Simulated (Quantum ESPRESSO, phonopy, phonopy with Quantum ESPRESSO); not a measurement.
# BeS (F-43m): phonons against volume, part 2 of 3

Which modes of BeS drive its thermal expansion?

Experimental results on record:
- heat capacity C_P per formula unit 34.2 J/mol/K and bulk modulus 105 GPa near room temperature (given in “High-Throughput Prediction of Finite-Temperature Properties using the Quasi-Harmonic Approximation”, 2016, arXiv:1603.06924)

Quantum ESPRESSO 7.5; DFT LDA, scalar-relativistic, plane waves, GBRV ultrasoft pseudopotentials.

So far. Step 13 (Ground state at this cell, V/V0 0.985): The run ends at a pressure of 1.58 GPa. Step 14 (Born charges and dielectric tensor): The Born charges sum to zero within 0.055 e; the rest is removed before use. Acoustic frequencies in this log differ from zero by the error of the sum rule, which ph.x does not impose.

The database entry behind the starting cell differs from later determinations by our own check (0.1 to 0.3 % short, probably kX units), so it need not match the best structure at ambient conditions.

### 15. A displaced supercell

System of this step: BeS. It takes space group Cm (No. 8, monoclinic). The conventional cell has a = 11.692 Å, b = 6.751 Å, c = 6.751 Å, α = 90.00°, β = 125.26°, γ = 90.00°. Be has 4 S at 2.05 to 2.08 Å nearest. Nearest to Be lie 4 S at 2.07 Å. Nearest to Be lie 4 S at 2.07 Å. Farther neighbours and most contacts between anions are not listed.

disp-00001.in

```
 &control
    calculation='scf',
    prefix='x',
    outdir='./tmp',
    pseudo_dir='./pseudo',
    tprnfor=.true.,
    disk_io='none',
 /
 &system
    ibrav=0,
    nat=16,
    ntyp=2,
    ecutwfc=45.0,
    ecutrho=270.0,
    occupations='fixed',
    nbnd=42,
 /
 &electrons
    conv_thr=1.0d-11,
    mixing_beta=0.7,
    electron_maxstep=100,
 /
ATOMIC_SPECIES
 Be      9.0122  Be.upf
 S      32.0600  S.upf
CELL_PARAMETERS angstrom
     0.000000000    4.773324689    4.773324689
     4.773324689    0.000000000    4.773324689
     4.773324689    4.773324689    0.000000000
ATOMIC_POSITIONS crystal
 Be     0.002962743   0.000000000   0.000000000
 Be     0.500000000   0.000000000   0.000000000
 Be     0.000000000   0.500000000   0.000000000
 Be     0.500000000   0.500000000   0.000000000
 Be     0.000000000   0.000000000   0.500000000
 Be     0.500000000   0.000000000   0.500000000
 Be     0.000000000   0.500000000   0.500000000
 Be     0.500000000   0.500000000   0.500000000
 S      0.125000000   0.125000000   0.125000000
 S      0.625000000   0.125000000   0.125000000
 S      0.125000000   0.625000000   0.125000000
 S      0.625000000   0.625000000   0.125000000
 S      0.125000000   0.125000000   0.625000000
 S      0.625000000   0.125000000   0.625000000
 S      0.125000000   0.625000000   0.625000000
 S      0.625000000   0.625000000   0.625000000
K_POINTS automatic
 3 3 3 0 0 0
```

Launch:

```console
OMP_NUM_THREADS=1 mpirun -n 4 pw.x -nk 4 -in disp-00001.in > disp-00001.out
```

The job ended after 58 s (4 MPI ranks of Arm Neoverse V2, shared host; 3.9 min of CPU time).

### 16. Phonons, V/V0 0.985

This step: DFT LDA, scalar-relativistic, plane waves, GBRV ultrasoft pseudopotentials (phonopy with Quantum ESPRESSO 4.10.0 / 7.5).

It took 58 s on 8 threads; 7.5 min of CPU time.

Phonopy, LO-TO term from ph.x's tensors. Phonon branches along the path, in cm⁻¹:

```
    point  branch 1  branch 2  branch 3  branch 4  branch 5  branch 6
        Γ         0         0         0       606       606       691
  halfway       154       154       268       583       583       689
        X       228       228       383       557       557       685
  halfway       224       250       376       560       563       675
        U       211       288       358       568       577       650
jump to K       211       288       358       568       578       650
  halfway       129       194       275       595       598       660
        Γ         0         0         0       606       606       691
  halfway       113       113       260       598       598       670
        L       161       161       380       590       590       641
  halfway       193       249       362       578       600       629
        W       262       265       352       562       601       630
  halfway       244       246       370       560       572       665
        X       228       228       383       557       557       685
```

No mode is imaginary beyond numerical noise along the path. The highest zone-centre mode (no LO–TO term) moved by +2.2 % for a volume change of -1.5 %.

The time given is that of the 2 pw.x runs on displaced cells behind this step.

### 17. Ground state at this cell, V/V0 1.03

This step: DFT LDA, scalar-relativistic, plane waves, GBRV ultrasoft pseudopotentials (Quantum ESPRESSO 7.5).

System of this step: BeS. Symmetry: F-43m, No. 216, cubic system. The conventional cell has a = 4.845 Å, b = 4.845 Å, c = 4.845 Å, α = 90.00°, β = 90.00°, γ = 90.00°. Nearest to Be lie 4 S at 2.10 Å. Nearest to S lie 4 Be at 2.10 Å. Farther neighbours and most contacts between anions are not listed.

scf.in

```
 &control
    calculation='scf',
    prefix='x',
    outdir='./tmp',
    pseudo_dir='./pseudo',
    tprnfor=.true.,
    tstress=.true.,
 /
 &system
    ibrav=0,
    nat=2,
    ntyp=2,
    ecutwfc=45.0,
    ecutrho=270.0,
    occupations='fixed',
    nbnd=7,
 /
 &electrons
    conv_thr=1.0d-12,
    mixing_beta=0.7,
    electron_maxstep=100,
 /
ATOMIC_SPECIES
 Be      9.0122  Be.upf
 S      32.0600  S.upf
CELL_PARAMETERS angstrom
     0.000000000    2.422467611    2.422467611
     2.422467611    0.000000000    2.422467611
     2.422467611    2.422467611    0.000000000
ATOMIC_POSITIONS crystal
 Be     0.000000000   0.000000000   0.000000000
 S      0.250000000   0.250000000   0.250000000
K_POINTS automatic
 6 6 6 0 0 0
```

Launch:

```console
OMP_NUM_THREADS=1 mpirun -n 8 pw.x -nk 8 -in scf.in > scf.out
```

It took 1.4 s on 8 MPI ranks.

The run ends at a pressure of -2.86 GPa.

### 18. Zone-centre response

ph.in

```
phonons
 &inputph
    prefix='x',
    outdir='./tmp',
    fildyn='x.dyn',
    tr2_ph=1.0d-18,
    epsil=.true.,
 /
0.000000000 0.000000000 0.000000000
```

scf.in is that of step 17.

Launch:

```console
OMP_NUM_THREADS=1 mpirun -n 8 ph.x -nk 8 -in ph.in > ph.out
```

Elapsed: 12 s, on 8 MPI ranks; 94 s of CPU time.

ε∞:

```
5.56 0.00 0.00
0.00 5.56 0.00
0.00 0.00 5.56
```

The Born charges sum to zero within 0.050 e; the rest is removed before use. Acoustic frequencies in this log differ from zero by the error of the sum rule, which ph.x does not impose.

### 19. A displaced supercell

System of this step: BeS. The structure is monoclinic, space group Cm (No. 8). Conventional cell: a = 11.868 Å, b = 6.852 Å, c = 6.852 Å, α = 90.00°, β = 125.26°, γ = 90.00°. Nearest to Be lie 4 S at 2.08 to 2.11 Å. Nearest to Be lie 4 S at 2.10 Å. Be has 4 S at 2.10 Å nearest. Be has 4 S at 2.10 Å nearest. Farther neighbours and most contacts between anions are not listed.

disp-00001.in: that of step 15 with these lines changed.

```diff
@@ -26,7 +26,7 @@
 CELL_PARAMETERS angstrom
-     0.000000000    4.773324689    4.773324689
-     4.773324689    0.000000000    4.773324689
-     4.773324689    4.773324689    0.000000000
+     0.000000000    4.844935222    4.844935222
+     4.844935222    0.000000000    4.844935222
+     4.844935222    4.844935222    0.000000000
 ATOMIC_POSITIONS crystal
- Be     0.002962743   0.000000000   0.000000000
+ Be     0.002918952   0.000000000   0.000000000
  Be     0.500000000   0.000000000   0.000000000
```

Launch:

```console
OMP_NUM_THREADS=1 mpirun -n 4 pw.x -nk 4 -in disp-00001.in > disp-00001.out
```

It took 54 s on 4 MPI ranks.

### 20. Lattice dynamics at this volume, V/V0 1.03

This step: DFT LDA, scalar-relativistic, plane waves, GBRV ultrasoft pseudopotentials (phonopy with Quantum ESPRESSO 4.10.0 / 7.5).

Elapsed: 60 s, on 8 threads; 7.6 min of CPU time.

Phonopy, LO-TO term from ph.x's tensors. The phonon branches at the labelled points (cm⁻¹):

```
    point  branch 1  branch 2  branch 3  branch 4  branch 5  branch 6
        Γ         0         0         0       569       569       662
  halfway       155       155       256       543       543       660
        X       231       231       365       512       512       656
  halfway       226       251       358       516       519       645
        U       214       287       341       525       538       617
jump to K       214       287       341       525       538       617
  halfway       131       192       263       555       559       629
        Γ         0         0         0       569       569       662
  halfway       114       114       249       559       559       640
        L       163       163       364       549       549       610
  halfway       195       246       348       536       564       594
        W       261       265       335       518       569       591
  halfway       246       247       352       515       530       634
        X       231       231       365       512       512       656
```

No mode is imaginary beyond numerical noise along the path. The highest zone-centre mode (no LO–TO term) moved by -4.2 % for a volume change of +3.0 %.

The time given is that of the 2 pw.x runs on displaced cells behind this step.

### 21. Self-consistent run, V/V0 0.97

This step: DFT LDA, scalar-relativistic, plane waves, GBRV ultrasoft pseudopotentials (Quantum ESPRESSO 7.5).

System of this step: BeS. The structure is cubic, space group F-43m (No. 216). The conventional cell has a = 4.749 Å, b = 4.749 Å, c = 4.749 Å, α = 90.00°, β = 90.00°, γ = 90.00°. Be has 4 S at 2.06 Å nearest. Nearest to S lie 4 Be at 2.06 Å. Farther neighbours and most contacts between anions are not listed.

scf.in: that of step 18 with these lines changed.

```diff
@@ -26,5 +26,5 @@
 CELL_PARAMETERS angstrom
-     0.000000000    2.422467611    2.422467611
-     2.422467611    0.000000000    2.422467611
-     2.422467611    2.422467611    0.000000000
+     0.000000000    2.374485284    2.374485284
+     2.374485284    0.000000000    2.374485284
+     2.374485284    2.374485284    0.000000000
 ATOMIC_POSITIONS crystal
```

Launch:

```console
OMP_NUM_THREADS=1 mpirun -n 8 pw.x -nk 8 -in scf.in > scf.out
```

Wall time 1.5 s (8 MPI ranks); 11 s of CPU time.

The run ends at a pressure of 3.28 GPa.

### 22. Born charges and dielectric tensor

ph.in is that of step 18.

scf.in is that of step 21.

Launch:

```console
OMP_NUM_THREADS=1 mpirun -n 8 ph.x -nk 8 -in ph.in > ph.out
```

It took 12 s on 8 MPI ranks; 91 s of CPU time.

The Born charges sum to zero within 0.057 e; the rest is removed before use. Acoustic frequencies in this log differ from zero by the error of the sum rule, which ph.x does not impose.

### 23. A displaced supercell

System of this step: BeS. The structure is monoclinic, space group Cm (No. 8). Conventional cell: a = 11.633 Å, b = 6.716 Å, c = 6.716 Å, α = 90.00°, β = 125.26°, γ = 90.00°. Be has 4 S at 2.04 to 2.07 Å nearest. Nearest to Be lie 4 S at 2.06 Å. Be has 4 S at 2.06 Å nearest. Nearest to Be lie 4 S at 2.06 Å. Farther neighbours and most contacts between anions are not listed.

disp-00001.in: that of step 19 with these lines changed.

```diff
@@ -26,7 +26,7 @@
 CELL_PARAMETERS angstrom
-     0.000000000    4.844935222    4.844935222
-     4.844935222    0.000000000    4.844935222
-     4.844935222    4.844935222    0.000000000
+     0.000000000    4.748970568    4.748970568
+     4.748970568    0.000000000    4.748970568
+     4.748970568    4.748970568    0.000000000
 ATOMIC_POSITIONS crystal
- Be     0.002918952   0.000000000   0.000000000
+ Be     0.002977937   0.000000000   0.000000000
  Be     0.500000000   0.000000000   0.000000000
```

Launch:

```console
OMP_NUM_THREADS=1 mpirun -n 4 pw.x -nk 4 -in disp-00001.in > disp-00001.out
```

Run time: 59 s. Hardware: 4 MPI ranks; 3.9 min of CPU time.

### 24. Lattice dynamics at this volume, V/V0 0.97

This step: DFT LDA, scalar-relativistic, plane waves, GBRV ultrasoft pseudopotentials (phonopy with Quantum ESPRESSO 4.10.0 / 7.5).

It took 59 s on 8 threads; 7.6 min of CPU time.

No mode is imaginary beyond numerical noise along the path. The highest zone-centre mode (no LO–TO term) moved by +4.4 % for a volume change of -3.0 %.

The time given is that of the 2 pw.x runs on displaced cells behind this step.

### 25. Ground state at this cell, V/V0 1.05

This step: DFT LDA, scalar-relativistic, plane waves, GBRV ultrasoft pseudopotentials (Quantum ESPRESSO 7.5).

System of this step: BeS. The structure is cubic, space group F-43m (No. 216). The conventional cell has a = 4.876 Å, b = 4.876 Å, c = 4.876 Å, α = 90.00°, β = 90.00°, γ = 90.00°. Be has 4 S at 2.11 Å nearest. Nearest to S lie 4 Be at 2.11 Å. Farther neighbours and most contacts between anions are not listed.

scf.in: that of step 22 with these lines changed.

```diff
@@ -26,5 +26,5 @@
 CELL_PARAMETERS angstrom
-     0.000000000    2.374485284    2.374485284
-     2.374485284    0.000000000    2.374485284
-     2.374485284    2.374485284    0.000000000
+     0.000000000    2.438046609    2.438046609
+     2.438046609    0.000000000    2.438046609
+     2.438046609    2.438046609    0.000000000
 ATOMIC_POSITIONS crystal
```

Launch:

```console
OMP_NUM_THREADS=1 mpirun -n 8 pw.x -nk 8 -in scf.in > scf.out
```

It took 1.5 s on 8 MPI ranks.

The run ends at a pressure of -4.55 GPa.

### 26. Zone-centre response

ph.in is that of step 22.

scf.in is that of step 25.

Launch:

```console
OMP_NUM_THREADS=1 mpirun -n 8 ph.x -nk 8 -in ph.in > ph.out
```

Run time: 12 s. Hardware: 8 MPI ranks; 98 s of CPU time.

The Born charges sum to zero within 0.048 e; the rest is removed before use. Acoustic frequencies in this log differ from zero by the error of the sum rule, which ph.x does not impose.

### 27. Forces on a displaced cell

System of this step: BeS. Symmetry: Cm, No. 8, monoclinic system. The conventional cell has a = 11.944 Å, b = 6.896 Å, c = 6.896 Å, α = 90.00°, β = 125.26°, γ = 90.00°. Nearest to Be lie 4 S at 2.10 to 2.13 Å. Nearest to Be lie 4 S at 2.11 Å. Be has 4 S at 2.11 Å nearest. Be has 4 S at 2.11 Å nearest. Farther neighbours and most contacts between anions are not listed.

disp-00001.in: that of step 23 with these lines changed.

```diff
@@ -26,7 +26,7 @@
 CELL_PARAMETERS angstrom
-     0.000000000    4.748970568    4.748970568
-     4.748970568    0.000000000    4.748970568
-     4.748970568    4.748970568    0.000000000
+     0.000000000    4.876093218    4.876093218
+     4.876093218    0.000000000    4.876093218
+     4.876093218    4.876093218    0.000000000
 ATOMIC_POSITIONS crystal
- Be     0.002977937   0.000000000   0.000000000
+ Be     0.002900301   0.000000000   0.000000000
  Be     0.500000000   0.000000000   0.000000000
```

Launch:

```console
OMP_NUM_THREADS=1 mpirun -n 4 pw.x -nk 4 -in disp-00001.in > disp-00001.out
```

It took 58 s on 4 MPI ranks.

### 28. Phonons, V/V0 1.05

This step: DFT LDA, scalar-relativistic, plane waves, GBRV ultrasoft pseudopotentials (phonopy with Quantum ESPRESSO 4.10.0 / 7.5).

Elapsed: 59 s, on 8 threads.

No mode is imaginary beyond numerical noise along the path. The highest zone-centre mode (no LO–TO term) moved by -6.8 % for a volume change of +5.0 %.

The time given is that of the 2 pw.x runs on displaced cells behind this step.

### 29. Mode Grüneisen parameters

This step: DFT LDA, scalar-relativistic, plane waves, GBRV ultrasoft pseudopotentials (phonopy 4.10.0).

Numbers from this step:

| Quantity | Value |
| --- | --- |
| share of modes with a negative Grüneisen parameter | 0.206 |

Mean Grüneisen, by row:

```
T (K)  heat-capacity-weighted mean  root mean square
   50                       -0.059             0.328
  100                        0.144             0.531
  200                         0.54              0.89
  300                        0.705             1.011
  500                        0.805             1.078
  800                         0.84             1.101
```

Table of mean mode Grueneisen parameter by wavenumber:

```
wavenumber (cm⁻¹)  mean mode Grueneisen parameter
               11                               -
               34                          -0.224
               80                          -0.128
              102                          -0.122
              148                          -0.104
              170                          -0.137
              193                          -0.103
              239                           0.147
              261                           0.299
              284                           0.396
              330                           0.985
              352                            1.02
              398                               -
              420                               -
              443                               -
              489                               -
              511                               -
              534                            1.83
              580                            1.51
              602                            1.39
              648                            1.09
              670                            1.01
```

Volume series, by row:

```
 V/V0  V (Å³/atom)  pressure (GPa)  E - E0 (meV/atom)  gap (eV)  zero-point energy (meV/atom)  lowest on the path (cm⁻¹)  highest at Gamma without the LO-TO term (cm⁻¹)
 0.97        13.39           3.283              4.218     2.752                         80.28                          0                                           619.6
0.985        13.59           1.576              1.054     2.788                         78.92                          0                                           606.4
    1         13.8          -0.011                  0     2.823                         77.57                          0                                           593.5
1.015        14.01          -1.488              0.927     2.857                         76.27                          0                                             581
 1.03        14.22          -2.863                3.7     2.888                         74.98                          0                                           568.8
 1.05        14.49          -4.551              10.04     2.929                         73.31                          0                                             553
```

Optical frequency at Gamma without the LO-TO term, mode 4 against V/V0:

```
  V/V0  optical frequency at Gamma without the LO-TO term, mode 4 (cm⁻¹)
0.9700                                                               620
0.9850                                                               606
1.0000                                                               594
1.0150                                                               581
1.0300                                                               569
1.0500                                                               553
```

[end of part 2 of 3]

[Logs are printed without paths, hosts, clocks, repeated set-up lines and the standing remarks that a program may print on its own settings, such as how far it seeks lower states.]

[Hosts, paths, dates, database ids (printed as entryN), source tags and the programs' standing remarks are cut or masked in the printed files.]

[A step with changed settings may run another functional than the one named; its input shows which.]

[Of the runs on displaced cells, only some may be shown.]
